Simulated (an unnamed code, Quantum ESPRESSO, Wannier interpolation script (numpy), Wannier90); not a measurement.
# NaTiO2: anomalous Hall and Nernst conductivities from Wannier functions, part 3 of 3

Aim: the intrinsic anomalous Hall and Nernst conductivities of NaTiO2, and how far they are converged.

Quantum ESPRESSO and Wannier90; PBE with U = 3 eV on Ti, plane waves, spinors with spin–orbit coupling; Wannier interpolation.

So far. Step 2 (Self-consistent run): The run ends ferromagnetic, in the typed pattern.

## Step 9: Sums over the zone

Level of this step: Wannier interpolation of PBE+U plane-wave DFT on spinors with spin-orbit coupling, PseudoDojo norm-conserving fully relativistic potentials; rigid bands, intrinsic parts; majority spin along the axis (Wannier interpolation script (numpy)).

The Berry curvature peaks sharply where spin–orbit coupling splits states near the Fermi energy, so the sum is repeated on finer meshes, and a temperature smooths the occupation step.

A script takes Wannier90's subspace and gauge as they are, with no iterations of its own, and reads the exact spin matrices. Pairs of states closer than 0.02 eV are damped in the spin and orbital sums (the key broadening serves the optics alone). Meshes are rounded to multiples of the Wannier mesh, and the results are averaged over the point group, which imposes its zeros and equalities. Vectors are given as (σ_yz, σ_zx, σ_xy). The axis is that of the majority spin, which the programs print as a positive magnetization (up less down electrons); the magnetic moment of electrons points against their spin, so papers that count along it give the other sign.

Input file berry.in:

```
seed = w
model = wannier90
reduce_mesh = true
fermi_energy = 11.48624
temperature = 300
threads = 4
electrons = 17
moments = 0.000 -0.000 0.001  -0.000 -0.000 0.703  -0.000 -0.000 -0.015  -0.000 -0.000 -0.015
meshes = 24 24 24  56 56 56  80 80 80
outer_window = -8.77 28.26
frozen_window = -8.77 13.49
broadening = 0.2
plane = -0.5 -0.5 -0.0  1 0 0  0 1 0
plane_points = 61
node_window = 0.2
node_mesh = 14
```

Started as:

```
> python berry.py berry.in
```

The log of the run:

```text
Wannier interpolation of Berry-phase quantities

 bands 44, functions 28, k-points 64 (4 4 4), neighbours 8
 states in the outer window: 38 to 43; frozen: 19 to 20
 subspace: Omega_I = 18.6087 A^2 [...]; least singular value of the projections 2.15e-01; [...]; share on the trial orbitals 0.9947
 total spread 23.2162 A^2
   n      centre (A)                     spread (A^2)
   1    0.0000    0.0000    8.0986     2.4630
   2    0.0000    0.0000    8.0986     2.5499
   3    0.0000    0.0000    8.0986     0.8699
   4    0.0000    0.0000    8.0986     0.8742
   5    0.0000    0.0000    8.0986     0.6945
   6    0.0000    0.0000    8.0986     0.6843
[...]
sums are averaged over 12 operations of the point group (6 with time reversal)
 Fermi level of the model for 17 electrons at 300 K: 11.5813 eV (+95 meV from the typed one)
 model ready after 7 s

 anomalous Hall conductivity at the Fermi level (S/cm)
   mesh            T = 0: yz          zx          xy    |  T: yz          zx          xy       seconds   points summed
   24   24   24          0.0         0.0       -16.3  |         0.0         0.0       -17.5       7.1     13824
   56   56   56          0.0         0.0       -17.7  |         0.0         0.0       -17.6       8.5     18432
   80   80   80          0.0         0.0       -17.4  |         0.0         0.0       -17.6      20.3     49984
 mesh 24 24 24: spin Hall z:xy x:yz y:zx       8.8      -0.3      -0.6; orbital     462.7    -189.9   -1668.9; Nernst   0.000   0.000  -0.046
 mesh 56 56 56: spin Hall z:xy x:yz y:zx       8.8      -0.3      -0.6; orbital     466.3    -189.9   -1675.5; Nernst   0.000   0.000  -0.043
 mesh 80 80 80: spin Hall z:xy x:yz y:zx       8.8      -0.3      -0.6; orbital     465.9    -189.9   -1674.9; Nernst   0.000   0.000  -0.044
 largest part removed by the averaging on the shifted mesh 24 24 24 (noise of model and mesh): ahc 0, shc 0, ohc 2

 at the Fermi level, T = 300 K: states below 17.000, density of states 0.985 /eV a cell
 anomalous Nernst conductivity yz zx xy (A/(m K)):     0.000     0.000    -0.044
 plasma energies xx yy zz (eV):    2.844    2.844    0.439
 spin moment of the model (muB):    0.000    0.000    1.000
 orbital moment about the atoms (muB):   0.0000   0.0000  -0.0050
 spin Hall conductivity ((hbar/e) S/cm); rows current, columns field
   x         3.0        0.0        0.0
             0.0       -3.0       -0.3
             0.0        0.6        0.0
   y         0.0       -3.0        0.3
            -3.0        0.0        0.0
            -0.6        0.0        0.0
   z         0.0        8.8        0.0
            -8.8        0.0        0.0
             0.0        0.0        0.0
 orbital (atom-centred) Hall conductivity ((hbar/e) S/cm); rows current, columns field
   x      -529.0        0.0        0.0
             0.0      529.0     -189.9
             0.0     1674.9        0.0
   y         0.0      529.0      189.9
           529.0        0.0        0.0
         -1674.9        0.0        0.0
   z         0.0      465.9        0.0
          -465.9        0.0        0.0
             0.0        0.0        0.0
[...]
curvature map on 61 x 61 points: largest |Omega| x y z (A^2)        0.4        0.6        1.3

 touching points of neighbouring bands within 0.2 eV: 0 found (0 s; the search isn't exhaustive)
    k (fractional)              lower band  E-EF (eV)  Chern number

 done after 46 s
```

It took 47 s on 4 threads of Arm Neoverse V1, shared host; peak memory 0.25 GiB.

Counting electrons on the dense mesh moves the Fermi energy by +95 meV from the typed one; the mesh and smearing of the self-consistent run and the miss of the model all enter. All sums of the script use the moved value.

The model follows the run's bands within 1.5 eV of the Fermi energy to 6.3 meV r.m.s. and 18 meV at worst, inside the 50 and 400 meV that were set as limits.

On the meshes from coarse to fine the Hall conductivity along the spin axis at 300 K reads -17, -18 and -18 S/cm. The value is small.

On the meshes from coarse to fine the spin Hall component z:xy at 300 K reads 9, 9 and 9 (hbar/e) S/cm. The value is small.

T = 300 K, mesh [80, 80, 80]. The anomalous Hall conductivity, xy by shift of the Fermi energy, zero at the neutral filling:

shift of the Fermi energy (eV), anomalous Hall conductivity, xy (S/cm) and a bar from the least value:
```
    -1.50          0 ############################
    -1.40          0 ############################
    -1.30          0 ############################
    -1.20          0 ############################
    -1.10          0 ############################
    -1.00          0 ############################
    -0.90          0 ############################
    -0.80          0 ############################
    -0.65        -12 ###########################
    -0.55       -210 
    -0.45       -174 #####
    -0.35        -78 ##################
    -0.25        -45 ######################
    -0.15        -30 ########################
    -0.05        -21 #########################
     0.00        -18 ##########################
     0.05        -15 ##########################
     0.15        -11 ###########################
     0.25        -10 ###########################
     0.35         -9 ###########################
     0.45        -13 ##########################
     0.55        -14 ##########################
     0.65          0 ############################
     0.80          0 ############################
     0.90          0 ############################
     1.00          0 ############################
     1.10          0 ############################
     1.20          1 ############################
     1.30          2 #############################
     1.40         -6 ############################
     1.50         13 ##############################
```

T = 300 K, mesh [80, 80, 80]. Table of spin Hall conductivity, z:xy by shift of the Fermi energy, zero at the neutral filling:

shift of the Fermi energy (eV), spin Hall conductivity, z:xy ((hbar/e) S/cm) and a bar from the least value:
```
    -1.50          0 ###
    -1.40          0 ###
    -1.30          0 ###
    -1.20          0 ###
    -1.10          0 ###
    -1.00          0 ###
    -0.90          0 ###
    -0.80          0 ###
    -0.65          5 #####
    -0.55         90 ##############################
    -0.45         82 ############################
    -0.35         38 ###############
    -0.25         22 ##########
    -0.15         15 #######
    -0.05         10 ######
     0.00          9 ######
     0.05          8 #####
     0.15          6 #####
     0.25          5 ####
     0.35          4 ####
     0.45          5 #####
     0.55          3 ####
     0.65          0 ###
     0.80          0 ###
     0.90          0 ###
     1.00          0 ###
     1.10          0 ###
     1.20         -1 ###
     1.30         -1 ###
     1.40         -2 ##
     1.50        -10
```

Sign(Ω) log10(1 + |Ω|/Å²), Ω along z of the filled states over k along [1.0, 0.0, 0.0] and k along [0.0, 1.0, 0.0].

Values, 12 rows by 16 columns, each cell a mean:
```
 0.000  0.000  0.000  0.000  0.000  0.000  0.000  0.000  0.000  0.000  0.004  0.002  0.004  0.000  0.000  0.000
 0.000  0.000  0.000  0.000  0.000  0.000  0.000  0.000  0.000  0.001  0.086  0.047  0.000  0.000  0.000  0.000
 0.000  0.000  0.000  0.000  0.000  0.001  0.000  0.000  0.000  0.030  0.154  0.010  0.000  0.000  0.001  0.002
 0.000  0.000  0.000  0.000  0.006  0.089  0.019  0.004  0.006  0.005  0.009  0.009  0.026  0.083  0.043  0.001
 0.000  0.000  0.000  0.001  0.029  0.144  0.014  0.001  0.000  0.000  0.000  0.004  0.113  0.060  0.005  0.000
 0.000  0.000  0.000  0.000  0.001  0.009  0.000 -0.002 -0.003  0.000  0.000  0.009  0.003  0.000  0.000  0.000
 0.000  0.000  0.000  0.003  0.009  0.000  0.000 -0.003 -0.002  0.000  0.009  0.001  0.000  0.000  0.000  0.000
 0.000  0.005  0.060  0.113  0.004  0.000  0.000  0.000  0.001  0.014  0.144  0.029  0.001  0.000  0.000  0.000
 0.001  0.043  0.083  0.026  0.009  0.009  0.005  0.006  0.004  0.019  0.089  0.006  0.000  0.000  0.000  0.000
 0.002  0.001  0.000  0.000  0.010  0.154  0.030  0.000  0.000  0.000  0.001  0.000  0.000  0.000  0.000  0.000
 0.000  0.000  0.000  0.000  0.047  0.086  0.001  0.000  0.000  0.000  0.000  0.000  0.000  0.000  0.000  0.000
 0.000  0.000  0.000  0.004  0.002  0.004  0.000  0.000  0.000  0.000  0.000  0.000  0.000  0.000  0.000  0.000
```
Columns: k along [1.0, 0.0, 0.0] from -0.5 to 0.5; rows upwards: k along [0.0, 1.0, 0.0] from -0.5 to 0.5.

Lorentzian half width 0.2 eV; sound only where both levels lie in the frozen window. Table of interband conductivity by photon energy:

```tsv
photon energy (eV)	Re xx = Re yy (S/cm)	Re zz (S/cm)	Re xy (S/cm)	Im xy (S/cm)
0.0000	683	24	-10	0
0.2500	986	25	-5	-11
0.5000	624	26	6	-10
0.7500	312	26	9	-5
1.0000	210	28	9	-2
1.2500	234	31	8	-2
1.5000	398	39	12	-3
1.7500	524	52	16	8
2.0000	453	52	3	11
2.2500	279	46	1	4
2.5000	165	46	2	2
2.7500	125	51	4	1
3.0000	121	62	5	1
3.2500	145	86	6	1
3.5000	227	146	7	3
3.7500	360	246	5	4
4.0000	377	302	6	1
4.2500	346	307	10	1
4.5000	398	361	13	3
4.7500	605	521	15	6
5.0000	1060	970	21	12
5.2500	1785	1513	17	30
5.5000	2480	1803	-1	34
5.7500	2485	1545	-12	24
6.0000	2183	1172	-12	18
```

## Step 10: Spin Hall conductivity by postw90

postw90 gives one component by its own formula, as a check of size and sign.

Input file w.win:

```
(the same file with)
berry = true
berry_task = shc
shc_method = qiao
berry_kmesh = 24 24 24
shc_alpha = 2
shc_beta = 3
shc_gamma = 1
kubo_adpt_smr = false
kubo_smr_fixed_en_width = 0.1
fermi_energy_min = 10.4862
fermi_energy_max = 12.4862
fermi_energy_step = 0.1
```

Started as:

```
> OMP_NUM_THREADS=1 mpirun -n 4 postw90.x w > shc.out
```

The log of the run:

```text
[excerpt: banners, tables of k-points and intermediate centres left out]
                                    SYSTEM
                                    ------
                              Lattice Vectors (Ang)
                    a_1     1.506591   0.869831   5.399045
                    a_2    -1.506591   0.869831   5.399045
                    a_3     0.000000  -1.739662   5.399045
                   Unit Cell Volume:      42.45204  (Ang^3)
                        Reciprocal-Space Vectors (Ang^-1)
                    b_1     2.085232   1.203909   0.387920
                    b_2    -2.085232   1.203909   0.387920
                    b_3     0.000000  -2.407818   0.387920
 *----------------------------------------------------------------------------*
 |   Site       Fractional Coordinate          Cartesian Coordinate (Ang)     |
 +----------------------------------------------------------------------------+
 | na   1   0.00000   0.00000   0.00000   |    0.00000   0.00000   0.00000    |
 | ti   1   0.50000   0.50000   0.50000   |    0.00000   0.00000   8.09857    |
 | o    1   0.76380   0.76380   0.76380   |    0.00000  -0.00000  12.37143    |
 | o    2   0.23620   0.23620   0.23620   |    0.00000   0.00000   3.82571    |
 *----------------------------------------------------------------------------*
 *-------------------------------- POSTW90 -----------------------------------*
 |  Number of Wannier Functions               :                28             |
 |  Number of electrons per state             :                 1             |
 |  Scissor shift applied to conduction bands :             0.000             |
 |  Number of valence bands                   :       not defined             |
 |  Fermi energy     :      21 steps from   10.486 to   12.486 eV             |
[... cut ...]
 | Completeness relation is fully satisfied [Eq. (B1), PRB 56, 12847 (1997)]  |
 +----------------------------------------------------------------------------+
 |                  b_k Vectors (Ang^-1) and Weights (Ang^2)                  |
 |                  ----------------------------------------                  |
 |            No.         b_k(x)      b_k(y)      b_k(z)        w_b           |
 |            ---        --------------------------------     --------        |
 +----------------------------------------------------------------------------+
 |                           b_k Directions (Ang^-1)                          |
 |                           -----------------------                          |
 |            No.           x           y           z                         |
 |            ---        --------------------------------                     |
 +----------------------------------------------------------------------------+
 Reading restart information from file w.chk :
 written on   at 22:21:10 ... done
 Reading overlaps from w.mmn in get_AA_R
 Computed and read Wannier centres different. This can happen for guiding_centres=T
 Reading spin matrices from w.spn in get_SS_R : Created
 Reading spin matrices from w.spn in get_SHC_R : Created
 Reading overlaps from w.mmn in get_SHC_R
 Properties calculated in module  b e r r y
   * Spin Hall Conductivity
     Qiao's SHC (Phys.Rev.B 98.214402)
     Fermi energy scan
 Calculation started
   k-points       wall      diff
 Interpolation grid: 24 24 24
 Using fixed smearing
       fixed smearing width    0.100 eV
 Output data files related to Spin Hall conductivity:
   * w-shc-fermiscan.dat
 All done: postw90 exiting
```

Hardware: 4 MPI ranks.

The component asked for, x:yz, has its spin off the axis of the moments.

T = 0 K, mesh [24, 24, 24]. Spin Hall conductivity, x:yz against shift of the Fermi energy, zero at the Fermi energy typed for the model:

```tsv
shift of the Fermi energy (eV)	spin Hall conductivity, x:yz ((hbar/e) S/cm)
-1.000	5.4
-0.900	5.4
-0.800	5.4
-0.700	5
-0.600	4.1
-0.500	2.8
-0.400	1.4
-0.300	0.9
-0.200	0.8
-0.100	1
0.000	1.6
0.100	2.4
0.200	3.3
0.300	4.4
0.400	5.4
0.500	6.6
0.600	6.8
0.700	6.2
0.800	6.3
0.900	6.6
1.000	7
```

The scan is centred on the Fermi energy typed for the model. At zero temperature and on this coarse mesh it is a rough check: at zero shift it gives 1.6, and the dense sum at 300 K gave -0.3 for this component, at a Fermi energy moved by +95 meV. The two also damp close pairs of states differently (0.1 and 0.02 eV), which matters where spin–orbit splittings are that small.

## Step 11: Outcome

```
state                                                     : ferromagnetic
anomalous Hall conductivity at 300 K (yz, zx, xy)         : 0, 0, -18 S/cm
anomalous Nernst conductivity at 300 K                    : 0, 0, -0.04 A/(m K), in doubt
spin Hall conductivity z:xy (spin:current,field) at 300 K : 9 (hbar/e) S/cm
Wannier functions                                         : 28, miss along the path 6.3 meV r.m.s. near the Fermi energy
```

At 300 K the intrinsic Hall conductivity along the spin axis is -18 S/cm. The spin Hall conductivity z:xy is 9 (hbar/e) S/cm, a small value. Within ±1.0 eV this spin Hall component is largest in size, about 112, with the Fermi energy shifted by -0.50 eV; away from zero shift the mesh wasn't checked. In doubt: the Nernst value (not checked against a second model). A shift of the Fermi energy by ±0.1 eV moves the largest component between -24.9 and -12.8 S/cm, so doping, disorder or another functional can change it much. The curvature on the map reaches about 1.3 Å². In the results only the spin Hall component with the spin along the moments is given; where spin–orbit splittings are small, it also hangs on the damping of close pairs (0.02 eV here). Only the intrinsic part is computed; wherever there are carriers, scattering adds side-jump and skew parts of either sign. The typed magnetic state was kept; it was not shown to be the lowest, and a real sample may order otherwise. The cell comes from a database of computed structures and need not be a phase that has been made.

[Logs and program files are shortened in this print: banners, set-up blocks, solver, clock and traceback lines can be left out without a mark of their own.]

[Logs are printed without paths, hosts, clocks, repeated set-up lines and the standing remarks that a program may print on its own settings, such as how far it seeks lower states.]

[Hosts, paths, dates, database ids (printed as entryN), source tags and the programs' standing remarks are cut or masked in the printed files.]

[Where a cell is said to come from a database of computed structures, the database is the Materials Project.]

[Lattice constants of own cells that a recipe calls measured were typed without a cited source.]

[This study's Quantum ESPRESSO runs used version 7.5.]
